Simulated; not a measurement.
## GaN (P6_3mc): Ba_Ga, q = −1

One charge state (−1) of a substitutional impurity in GaN (P6_3mc), run in a cell of 72 host atoms with 1 Ga taken out and 1 Ba put in.

Method: plane-wave PAW DFT, r2SCAN; relaxation and single points of a defect supercell at fixed charge in a uniform background.

## Step 1: The structure

The cell holds 72 atoms: 35 Ga, 36 N and 1 Ba. Cell: a = 9.550 Å, b = 9.550 Å, c = 10.368 Å, α = 90.0°, β = 90.0°, γ = 120.0°. It derives from GaN (space group P6_3mc). Nearest the centre at fractional (0.444, 0.556, 0.500): Ba34 at 0.00 Å, N11 at 1.95 Å, N43 at 1.95 Å, N35 at 1.95 Å, N40 at 1.95 Å, Ga13 at 3.18 Å, Ga41 at 3.18 Å, Ga9 at 3.18 Å. The cell carries charge −1.

As a file:

```xyz
72
Lattice="9.5498 0.0000 0.0000 -4.7749 8.2704 0.0000 0.0000 0.0000 10.3677" Properties=species:S:1:pos:R:3 pbc="T T T"
Ga    1.5916    0.9189    2.5873
Ga    0.0000    1.8379    5.1792
N     1.5916    0.9189    4.5405
N     0.0000    1.8379    1.9486
Ga    1.5916    0.9189    7.7711
Ga    0.0000    1.8379   10.3630
N     1.5916    0.9189    9.7243
N     0.0000    1.8379    7.1324
Ga    0.0000    3.6757    2.5873
Ga   -1.5916    4.5947    5.1792
N     0.0000    3.6757    4.5405
N    -1.5916    4.5947    1.9486
Ga    0.0000    3.6757    7.7711
Ga   -1.5916    4.5947   10.3630
N     0.0000    3.6757    9.7243
N    -1.5916    4.5947    7.1324
Ga   -1.5916    6.4325    2.5873
Ga   -3.1833    7.3515    5.1792
N    -1.5916    6.4325    4.5405
N    -3.1833    7.3515    1.9486
Ga   -1.5916    6.4325    7.7711
Ga   -3.1833    7.3515   10.3630
N    -1.5916    6.4325    9.7243
N    -3.1833    7.3515    7.1324
Ga    4.7749    0.9189    2.5873
Ga    3.1833    1.8379    5.1792
N     4.7749    0.9189    4.5405
N     3.1833    1.8379    1.9486
Ga    4.7749    0.9189    7.7711
Ga    3.1833    1.8379   10.3630
N     4.7749    0.9189    9.7243
N     3.1833    1.8379    7.1324
Ga    3.1833    3.6757    2.5873
Ba    1.5916    4.5947    5.1792
N     3.1833    3.6757    4.5405
N     1.5916    4.5947    1.9486
Ga    3.1833    3.6757    7.7711
Ga    1.5916    4.5947   10.3630
N     3.1833    3.6757    9.7243
N     1.5916    4.5947    7.1324
Ga    1.5916    6.4325    2.5873
Ga    0.0000    7.3515    5.1792
N     1.5916    6.4325    4.5405
N     0.0000    7.3515    1.9486
Ga    1.5916    6.4325    7.7711
Ga    0.0000    7.3515   10.3630
N     1.5916    6.4325    9.7243
N     0.0000    7.3515    7.1324
Ga    7.9582    0.9189    2.5873
Ga    6.3665    1.8379    5.1792
N     7.9582    0.9189    4.5405
N     6.3665    1.8379    1.9486
Ga    7.9582    0.9189    7.7711
Ga    6.3665    1.8379   10.3630
N     7.9582    0.9189    9.7243
N     6.3665    1.8379    7.1324
Ga    6.3665    3.6757    2.5873
Ga    4.7749    4.5947    5.1792
N     6.3665    3.6757    4.5405
N     4.7749    4.5947    1.9486
Ga    6.3665    3.6757    7.7711
Ga    4.7749    4.5947   10.3630
N     6.3665    3.6757    9.7243
N     4.7749    4.5947    7.1324
Ga    4.7749    6.4325    2.5873
Ga    3.1833    7.3515    5.1792
N     4.7749    6.4325    4.5405
N     3.1833    7.3515    1.9486
Ga    4.7749    6.4325    7.7711
Ga    3.1833    7.3515   10.3630
N     4.7749    6.4325    9.7243
N     3.1833    7.3515    7.1324
```

The host's dielectric constants go in as inputs: (5.83, 5.83, 6.02) for the electrons alone, (10.10, 10.10, 11.19) with the ions, computed on the host (DFPT, PBEsol, on the r2SCAN cell), and a cell off the functional's own equilibrium shifts the ionic part.

The cell's shortest repeat is 9.5 Å.

## Step 2: Relaxation, r2SCAN

Random displacements of about 0.05 Å break the site symmetry at the start, so that the relaxation can reach a distorted minimum if there is one. Forces are taken at one point at (¼, ¼, ¼). The cell holds 1 electron more than the neutral one, with a uniform background that keeps it neutral on the whole.

Contents of qm1.relax/input.yaml:

```yaml
crystal:
  lattice:
    - [9.54981763, 0.0, 0.0]
    - [-4.77490882, 8.27038467, 0.0]
    - [0.0, 0.0, 10.36766323]
  atoms:
    - { symbol: Ga, position: [0.22222222, 0.11111111, 0.24955312] }
    - { symbol: Ga, position: [0.11111111, 0.22222222, 0.49955312] }
    - { symbol: "N", position: [0.22222222, 0.11111111, 0.43794688] }
    - { symbol: "N", position: [0.11111111, 0.22222222, 0.18794688] }
    - { symbol: Ga, position: [0.22222222, 0.11111111, 0.74955312] }
    - { symbol: Ga, position: [0.11111111, 0.22222222, 0.99955312] }
    - { symbol: "N", position: [0.22222222, 0.11111111, 0.93794688] }
    - { symbol: "N", position: [0.11111111, 0.22222222, 0.68794688] }
    - { symbol: Ga, position: [0.22222222, 0.44444444, 0.24955312] }
    - { symbol: Ga, position: [0.11111111, 0.55555556, 0.49955312] }
    - { symbol: "N", position: [0.22222222, 0.44444444, 0.43794688] }
    - { symbol: "N", position: [0.11111111, 0.55555556, 0.18794688] }
    - { symbol: Ga, position: [0.22222222, 0.44444444, 0.74955312] }
    - { symbol: Ga, position: [0.11111111, 0.55555556, 0.99955312] }
    - { symbol: "N", position: [0.22222222, 0.44444444, 0.93794688] }
    - { symbol: "N", position: [0.11111111, 0.55555556, 0.68794688] }
    - { symbol: Ga, position: [0.22222222, 0.77777778, 0.24955312] }
    - { symbol: Ga, position: [0.11111111, 0.88888889, 0.49955312] }
    - { symbol: "N", position: [0.22222222, 0.77777778, 0.43794688] }
    - { symbol: "N", position: [0.11111111, 0.88888889, 0.18794688] }
    - { symbol: Ga, position: [0.22222222, 0.77777778, 0.74955312] }
    - { symbol: Ga, position: [0.11111111, 0.88888889, 0.99955312] }
    - { symbol: "N", position: [0.22222222, 0.77777778, 0.93794688] }
    - { symbol: "N", position: [0.11111111, 0.88888889, 0.68794688] }
    - { symbol: Ga, position: [0.55555556, 0.11111111, 0.24955312] }
    - { symbol: Ga, position: [0.44444444, 0.22222222, 0.49955312] }
    - { symbol: "N", position: [0.55555556, 0.11111111, 0.43794688] }
    - { symbol: "N", position: [0.44444444, 0.22222222, 0.18794688] }
    - { symbol: Ga, position: [0.55555556, 0.11111111, 0.74955312] }
    - { symbol: Ga, position: [0.44444444, 0.22222222, 0.99955312] }
    - { symbol: "N", position: [0.55555556, 0.11111111, 0.93794688] }
    - { symbol: "N", position: [0.44444444, 0.22222222, 0.68794688] }
    - { symbol: Ga, position: [0.55555556, 0.44444444, 0.24955312] }
    - { symbol: Ba, position: [0.44444444, 0.55555556, 0.49955312] }
    - { symbol: "N", position: [0.55555556, 0.44444444, 0.43794688] }
    - { symbol: "N", position: [0.44444444, 0.55555556, 0.18794688] }
    - { symbol: Ga, position: [0.55555556, 0.44444444, 0.74955312] }
    - { symbol: Ga, position: [0.44444444, 0.55555556, 0.99955312] }
    - { symbol: "N", position: [0.55555556, 0.44444444, 0.93794688] }
    - { symbol: "N", position: [0.44444444, 0.55555556, 0.68794688] }
    - { symbol: Ga, position: [0.55555556, 0.77777778, 0.24955312] }
    - { symbol: Ga, position: [0.44444444, 0.88888889, 0.49955312] }
    - { symbol: "N", position: [0.55555556, 0.77777778, 0.43794688] }
    - { symbol: "N", position: [0.44444444, 0.88888889, 0.18794688] }
    - { symbol: Ga, position: [0.55555556, 0.77777778, 0.74955312] }
    - { symbol: Ga, position: [0.44444444, 0.88888889, 0.99955312] }
    - { symbol: "N", position: [0.55555556, 0.77777778, 0.93794688] }
    - { symbol: "N", position: [0.44444444, 0.88888889, 0.68794688] }
    - { symbol: Ga, position: [0.88888889, 0.11111111, 0.24955312] }
    - { symbol: Ga, position: [0.77777778, 0.22222222, 0.49955312] }
    - { symbol: "N", position: [0.88888889, 0.11111111, 0.43794688] }
    - { symbol: "N", position: [0.77777778, 0.22222222, 0.18794688] }
    - { symbol: Ga, position: [0.88888889, 0.11111111, 0.74955312] }
    - { symbol: Ga, position: [0.77777778, 0.22222222, 0.99955312] }
    - { symbol: "N", position: [0.88888889, 0.11111111, 0.93794688] }
    - { symbol: "N", position: [0.77777778, 0.22222222, 0.68794688] }
    - { symbol: Ga, position: [0.88888889, 0.44444444, 0.24955312] }
    - { symbol: Ga, position: [0.77777778, 0.55555556, 0.49955312] }
    - { symbol: "N", position: [0.88888889, 0.44444444, 0.43794688] }
    - { symbol: "N", position: [0.77777778, 0.55555556, 0.18794688] }
    - { symbol: Ga, position: [0.88888889, 0.44444444, 0.74955312] }
    - { symbol: Ga, position: [0.77777778, 0.55555556, 0.99955312] }
    - { symbol: "N", position: [0.88888889, 0.44444444, 0.93794688] }
    - { symbol: "N", position: [0.77777778, 0.55555556, 0.68794688] }
    - { symbol: Ga, position: [0.88888889, 0.77777778, 0.24955312] }
    - { symbol: Ga, position: [0.77777778, 0.88888889, 0.49955312] }
    - { symbol: "N", position: [0.88888889, 0.77777778, 0.43794688] }
    - { symbol: "N", position: [0.77777778, 0.88888889, 0.18794688] }
    - { symbol: Ga, position: [0.88888889, 0.77777778, 0.74955312] }
    - { symbol: Ga, position: [0.77777778, 0.88888889, 0.99955312] }
    - { symbol: "N", position: [0.88888889, 0.77777778, 0.93794688] }
    - { symbol: "N", position: [0.77777778, 0.88888889, 0.68794688] }
  host:
    repeats: [3, 3, 2]
    atoms:
      - { symbol: Ga, position: [0.66666667, 0.33333333, 0.49910624] }
      - { symbol: Ga, position: [0.33333333, 0.66666667, 0.99910624] }
      - { symbol: "N", position: [0.66666667, 0.33333333, 0.87589376] }
      - { symbol: "N", position: [0.33333333, 0.66666667, 0.37589376] }
total_charge: -1
basis:
  ecutwfc: 500
  xc_grid: 2
hamiltonian:
  xc: r2scan
  pseudopotentials: { kind: paw, paw: { folder: soft_1 } }
kpoints:
  mp_grid: { grid: [1, 1, 1], shift: [0.25, 0.25, 0.25] }
scf:
  occupations: { method: fixed }
  max_iter: 60
output:
  forces: true
  charged_corrections:
    epsilon: [5.83, 5.83, 6.02]
    static_epsilon: [10.1, 10.1, 11.19]
    defect_position: [0.444444, 0.555556, 0.499553]
relax:
  f_tol: 0.02
  max_steps: 80
  random_displacement: { amplitude: 0.05, seed: 5732 }
checkpoint:
  write: "../qm1.relax.run"
  compress: false
  write_wavefunctions: true
  write_every: 100000
```

Command:

```console
$ dft run input.yaml --threads 4 --pin off --max-ram 15073MiB --backend cpu --events-out ev --progress --plain --runs-dir out
```

Numbers of over 12 decimals in the logs are rounded to 6 here.

What it wrote:

```text
[... repeated set-up lines and file paths are left out, and long positions are rounded to six places ...]
Engine: dft, aarch64-unknown-linux-gnu
Pseudopotentials: kind: paw
Pseudopotential: Ga, paw, valence charge 13, recommended cutoff 500 eV (meta_gga), soft_1/Ga.paw
Pseudopotential: N, paw, valence charge 5, recommended cutoff 500 eV (meta_gga), soft_1/N.paw
Pseudopotential: Ba, paw, valence charge 10, recommended cutoff 500 eV (meta_gga), soft_1/Ba.paw
Functional definition: r2SCAN
  parameter k0 = 0.174
  parameter k1 = 0.065
  parameter a1 = 4.9479
  exchange = r2scan_x(k0 = k0, k1 = k1, a1 = a1)
  correlation = r2scan_c
Crystal: 72 atoms, lattice volume = 818.845 Å³
Basis set: ecut = 500 eV, 20899 PW (Γ), exchange–correlation on 144×144×160 points (8 copies of the dense FFT grid, shifted against one another)
Bands: 395, of which v1, the nominal top of the filled ones, is band 323 counted from 1 (322 counted from 0)
Symmetry: 1 space group operations
k-points: 1
Non-local potential: Ga, projectors of the file, l = 0: 2, l = 1: 2, l = 2: 3, l = 3: 1
Non-local potential: N, projectors of the file, l = 0: 2, l = 1: 2, l = 2: 1
Non-local potential: Ba, projectors of the file, l = 0: 3, l = 1: 2, l = 2: 2, l = 3: 2
PAW form: soft (Blöchl's): semilocal exchange-correlation on the pseudo side does not see the compensation charge
PAW frozen core: Ga, regenerated for the run's functional (the file was generated under x = pbe(κ = 0.804, μ = 0.219515), c = pbe(β = 0.066725))
PAW frozen core: N, regenerated for the run's functional (the file was generated under x = pbe(κ = 0.804, μ = 0.219515), c = pbe(β = 0.066725))
PAW frozen core: Ba, regenerated for the run's functional (the file was generated under x = pbe(κ = 0.804, μ = 0.219515), c = pbe(β = 0.066725))
PAW one-centre angular grid: Ga, 590 points (default); XC on 160 Gauss nodes
PAW one-centre angular grid: N, 302 points (default); XC on 160 Gauss nodes
PAW one-centre angular grid: Ba, 302 points (default); XC on 160 Gauss nodes
Initial density: superposition of atomic densities (chi_scale 0.1, normalization cell, long waves kept (reshape's long-wave potential 0.19 eV rms))
Initial wavefunctions: pseudopotential atomic-orbital guess
Functional: x = r2scan, c = r2scan; τ floored in thin density (d = 2e-4 eV/Å³)
SCF iter   1: F=—  HF=-152526.157162 eV  |F-HF|=—  |Δ(HF+E_count)|=         —  Δρ=1.15e-1  dr2=1.24e2  dr2_τ=1.17e1  ethr=3.10e-3  ⟨swp⟩=4.0  Hψ=1152  notcnv=0  defer=70
preconditioner: auto → Resta (q_TF=auto, 2.623 Å⁻¹)  ε∞=4.5  [insulator: Δε(μ)=3.697 eV  Ē_g=17.514 eV  n_scr=236 (ndim 8)  ℏωp=33.0 eV  f_vac=0.000  ε∞_Penn≈4.5]
SCF iter   2: F=—  HF=-152500.369074 eV  |F-HF|=—  |Δ(HF+E_count)|=    2.58e1  Δρ=5.18e-2  dr2=2.01e1  dr2_τ=1.50e0  ethr=3.10e-3  ⟨swp⟩=3.0  Hψ=766  notcnv=0  defer=68
SCF iter   3: F=—  HF=-152500.202441 eV  |F-HF|=—  |Δ(HF+E_count)|=   1.67e-1  Δρ=1.72e-2  dr2=2.14e0  dr2_τ=1.72e-1  ethr=3.10e-3  ⟨swp⟩=2.0  Hψ=548  notcnv=0  defer=67
SCF iter   4: F=—  HF=-152500.165181 eV  |F-HF|=—  |Δ(HF+E_count)|=   3.73e-2  Δρ=4.49e-3  dr2=1.49e-1  dr2_τ=1.62e-2  ethr=3.31e-4  ⟨swp⟩=2.0  Hψ=543  notcnv=0  defer=69
SCF iter   5: F=—  HF=-152500.191804 eV  |F-HF|=—  |Δ(HF+E_count)|=   2.66e-2  Δρ=2.61e-3  dr2=3.81e-2  dr2_τ=3.44e-3  ethr=2.31e-5  ⟨swp⟩=3.0  Hψ=654  notcnv=0  defer=70
SCF iter   6: F=—  HF=-152500.185262 eV  |F-HF|=—  |Δ(HF+E_count)|=   6.54e-3  Δρ=5.22e-4  dr2=2.19e-3  dr2_τ=8.82e-5  ethr=5.89e-6  ⟨swp⟩=2.0  Hψ=652  notcnv=0  defer=70
SCF iter   7: F=—  HF=-152500.186057 eV  |F-HF|=—  |Δ(HF+E_count)|=   7.95e-4  Δρ=2.92e-4  dr2=5.51e-4  dr2_τ=8.89e-5  ethr=3.39e-7  ⟨swp⟩=2.0  Hψ=720  notcnv=0  defer=70
SCF iter   8: F=—  HF=-152500.185913 eV  |F-HF|=—  |Δ(HF+E_count)|=   1.44e-4  Δρ=7.08e-5  dr2=3.62e-5  dr2_τ=2.38e-6  ethr=8.52e-8  ⟨swp⟩=2.0  Hψ=651  notcnv=0  defer=70
SCF iter   9: F=—  HF=-152500.185943 eV  |F-HF|=—  |Δ(HF+E_count)|=   2.98e-5  Δρ=3.20e-5  dr2=1.07e-5  dr2_τ=9.04e-7  ethr=1.55e-9  ⟨swp⟩=4.0  Hψ=1368  notcnv=0
SCF iter  10: F=-152500.185941 eV  HF=-152500.185942 eV  |F-HF|=9.35e-7  |Δ(HF+E_count)|=   9.79e-7  Δρ=1.28e-5  dr2=1.37e-6  dr2_τ=1.96e-7  ethr=1.55e-9  ⟨swp⟩=4.0  Hψ=1048  notcnv=0
SCF 1 converged in 10 iterations: F = -152500.185941 eV  dr2 = 1.37e-6
  greatest PAW one-centre occupation: 0.994 electrons in one spin orbital (limit 2), on the Ga atom at site 13 (counted from 0), in its partial waves of l = 2
relax step   1: F+E_penalty+E_count = -152500.18594093 eV  Δ(F+E_penalty+E_count) = +0.000e0 eV  max|allowed force component| = 1.096e1 eV/Å  Δτ_max = 0.0000 Å  (10 SCF iters, dr2 threshold 1.00e-5 eV, accepted)
[...]
relax step   2: F+E_penalty+E_count = -152507.12735163 eV  Δ(F+E_penalty+E_count) = -6.941e0 eV  max|allowed force component| = 4.692e0 eV/Å  Δτ_max = 0.1949 Å  (6 SCF iters, dr2 threshold 1.00e-4 eV, accepted)
relax step   3: F+E_penalty+E_count = -152510.00454524 eV  Δ(F+E_penalty+E_count) = -2.877e0 eV  max|allowed force component| = 1.099e0 eV/Å  Δτ_max = 0.1946 Å  (6 SCF iters, dr2 threshold 1.00e-4 eV, accepted)
relax step   4: F+E_penalty+E_count = -152510.35465607 eV  Δ(F+E_penalty+E_count) = -3.501e-1 eV  max|allowed force component| = 2.083e-1 eV/Å  Δτ_max = 0.1259 Å  (6 SCF iters, dr2 threshold 7.56e-5 eV, accepted)
relax step   5: F+E_penalty+E_count = -152510.36031920 eV  Δ(F+E_penalty+E_count) = -5.663e-3 eV  max|allowed force component| = 6.996e-1 eV/Å  Δτ_max = 0.1066 Å  (7 SCF iters, dr2 threshold 2.71e-6 eV, accepted)
relax step   6: F+E_penalty+E_count = -152510.38249037 eV  Δ(F+E_penalty+E_count) = -2.217e-2 eV  max|allowed force component| = 1.061e-1 eV/Å  Δτ_max = 0.0516 Å  (5 SCF iters, dr2 threshold 3.06e-5 eV, accepted)
relax step   7: F+E_penalty+E_count = -152510.38456116 eV  Δ(F+E_penalty+E_count) = -2.071e-3 eV  max|allowed force component| = 6.710e-2 eV/Å  Δτ_max = 0.0060 Å  (5 SCF iters, dr2 threshold 7.03e-7 eV, accepted)
relax step   8: F+E_penalty+E_count = -152510.38170995 eV  Δ(F+E_penalty+E_count) = +2.851e-3 eV  max|allowed force component| = 1.973e-1 eV/Å  Δτ_max = 0.0296 Å  (7 SCF iters, rejected (line search))
[...]
relax step   9: F+E_penalty+E_count = -152510.38514665 eV  Δ(F+E_penalty+E_count) = -5.855e-4 eV  max|allowed force component| = 1.769e-2 eV/Å  Δτ_max = 0.0088 Å  (7 SCF iters, accepted)
NSCF: frozen V_eff on 1 k-points
the band table was solved once a step of the walk had ended and its energy, with any forces and stress, was formed, with the checks that follow a solve (1509 applications of the Hamiltonian). They found nothing against the state; [...]
iter 1 solved again at ethr=4.91e-12 eV; its pass at ethr=3.10e-3 eV (dr2=3.17e-8 eV) is discarded
SCF iter   1: F=—  HF=-152510.385147 eV  |F-HF|=—  |Δ(HF+E_count)|=         —  Δρ=2.20e-6  dr2=3.17e-8  dr2_τ=1.76e-9  ethr=4.91e-12  ⟨swp⟩=2.0  Hψ=1422  notcnv=0
SCF iter   2: F=-152510.385147 eV  HF=-152510.385147 eV  |F-HF|=3.14e-9  |Δ(HF+E_count)|=   3.38e-9  Δρ=1.23e-6  dr2=9.93e-9  dr2_τ=4.65e-10  ethr=4.90e-12  ⟨swp⟩=3.0  Hψ=1039  notcnv=0
SCF 10 converged in 2 iterations: F = -152510.385147 eV  dr2 = 9.93e-9
NSCF: frozen V_eff on 1 k-points
the band table was solved once a step of the walk had ended and its energy, with any forces and stress, was formed, with the checks that follow a solve (1110 applications of the Hamiltonian). They found nothing against the state; [...]
SCF converged after 2 iterations
Free energy (F): -152510.385147 eV
Harris-Foulkes:  -152510.385147 eV  (|F-HF|=3.14e-9)
Internal energy: -152510.385147 eV  (E = F + TS)
E sigma→0 (E₀):  -152510.385147 eV
Fermi energy:    10.429957 eV
--- Per-component energies (eV) ---
  E_band       = -352.251282
  E_kinetic    = 8755.938881
  E_local      = -50519.507759  (includes V_loc(G=0)·N_el)
  E_nonlocal   = -1723.245657
  E_hartree    = 31950.564542
  E_xc         = -4321.058969
  E_vxc        = -5156.424123  (∫ρ·V_xc dr)
  E_paw        = -80307.841572  (= ΣΔE_a)
  E_vpaw       = -15890.536661  (= ΣTr[D̂ρ^β])
  E_aug_tail   = 0.000919  (compensation charges beyond the density's cutoff)
  E_vtau       = 280.394353  (kinetic-family band-sum trace: ∫τ·v_τ [+ j·A + Jᵃ·Aᵃ] dr)
  E_ewald      = -56321.384331
  E_core_change = -23.851201  (= ΣΔE_core)
  E_smearing   = -0.000000  (= −TS)
  E_closure    = 0.000000  (closes the sum)
  E_deformation_potential = -18.582055  (in the stress; not in F)
  Σ components = -152510.385147   (vs F -152510.385147, Δ=0.00e0)
--- Forces (eV/Å), atoms counted from 1 ---
  atom   1  Ga     0.00097906    -0.00001986    -0.00028823
  atom   2  Ga     0.00161693     0.00371722    -0.00259816
  [... 6 atoms left out ...]
  atom   9  Ga     0.00570804     0.00141086     0.00109967
  [... 1 atom left out ...]
  atom  11  N      0.00181940     0.00443402     0.00332913
  [... 1 atom left out ...]
  atom  13  Ga    -0.00586684    -0.00221475    -0.00828878
  [... 19 atoms left out ...]
  atom  33  Ga    -0.00283271     0.00014677    -0.00329532
  atom  34  Ba     0.00710052    -0.00575922    -0.01354937
  atom  35  N     -0.01076066     0.00805518     0.00403138
  [... 4 atoms left out ...]
  atom  40  N      0.00069981    -0.00025699     0.01767391
  atom  41  Ga     0.00015564    -0.00512048    -0.00104543
  [... 1 atom left out ...]
  atom  43  N     -0.00538531    -0.00260924     0.00318719
  [... 1 atom left out ...]
  atom  45  Ga    -0.00121295     0.00617981    -0.00773972
  [... 27 atoms left out ...]
  max |Σ_I F_I| component: 1.75e-3 eV/Å
--- Charged-cell corrections in eV (Makov–Payne, q = -1.000 e, ε = [10.100, 10.100, 11.190]) ---
  F (periodic)     = -152510.385147  (uncorrected; the corrections below are reported, never added to it)
  E_corr1          = +0.209877  (monopole, q²α_M/2ε̄L, of the cell on which ε is isotropic)
  F Makov-Payne    = -152510.175270  (F + E_corr1; no measured alignment; for a localised charge, not one spread in a band: unchecked)
  no potential alignment in this run, which stands beside a crystal: run the host's input off dft write-host-input, and read the two finished runs by dft place-levels (neither reads a slab, a wire or a sheet, whose cell leaves a vacuum)
--- Band table (eV) ---
  k-point 0: bands = ["-15.5475", "-6.9372", "-6.7497", "-6.7050", [... 387 left out ...] "18.9525", "18.9838", "19.0792", "19.0935"]
--- Relaxed structure (9 steps of the walk, 8 accepted, 0 SCFs on fresh bases) ---
  F+E_penalty+E_count = -152510.38514665 eV   max|allowed force component| = 1.769e-2 eV/Å
  atoms:
    - { symbol: Ga, position: [0.222529, 0.110788, 0.248989] }
    - { symbol: Ga, position: [0.106319, 0.220999, 0.496092] }
    [... 6 atoms left out ...]
    - { symbol: Ga, position: [0.217630, 0.442144, 0.241306] }
    [... 1 atom left out ...]
    - { symbol: N, position: [0.179013, 0.423701, 0.419178] }
    [... 1 atom left out ...]
    - { symbol: Ga, position: [0.216977, 0.441705, 0.761958] }
    [... 19 atoms left out ...]
    - { symbol: Ga, position: [0.558822, 0.441400, 0.240925] }
    - { symbol: Ba, position: [0.445935, 0.554491, 0.512659] }
    - { symbol: N, position: [0.577989, 0.422143, 0.419039] }
    [... 4 atoms left out ...]
    - { symbol: N, position: [0.444831, 0.555455, 0.748810] }
    - { symbol: Ga, position: [0.558172, 0.782632, 0.241341] }
    [... 1 atom left out ...]
    - { symbol: N, position: [0.576729, 0.821478, 0.419173] }
    [... 1 atom left out ...]
    - { symbol: Ga, position: [0.558573, 0.783320, 0.761935] }
    [... 27 atoms left out ...]
```

The job ended after 6.1 min (4 threads of Arm Neoverse V1, shared host; peak memory 2.8 GiB; 22 min of CPU time).

(Part 1 of 2 ends here.)

[Logs are printed without paths, hosts, clocks, repeated set-up lines and the standing remarks that a program may print on its own settings, such as how far it seeks lower states.]

[Hosts, paths, dates, database ids (printed as entryN), source tags and the programs' standing remarks are cut or masked in the printed files.]

[A defect's name tells the site on which it was built; relaxed atoms can leave that site.]

[For some hosts the program warned that the k-mesh of the response run may be too coarse for force constants and the static dielectric constant; such warnings are not shown here.]
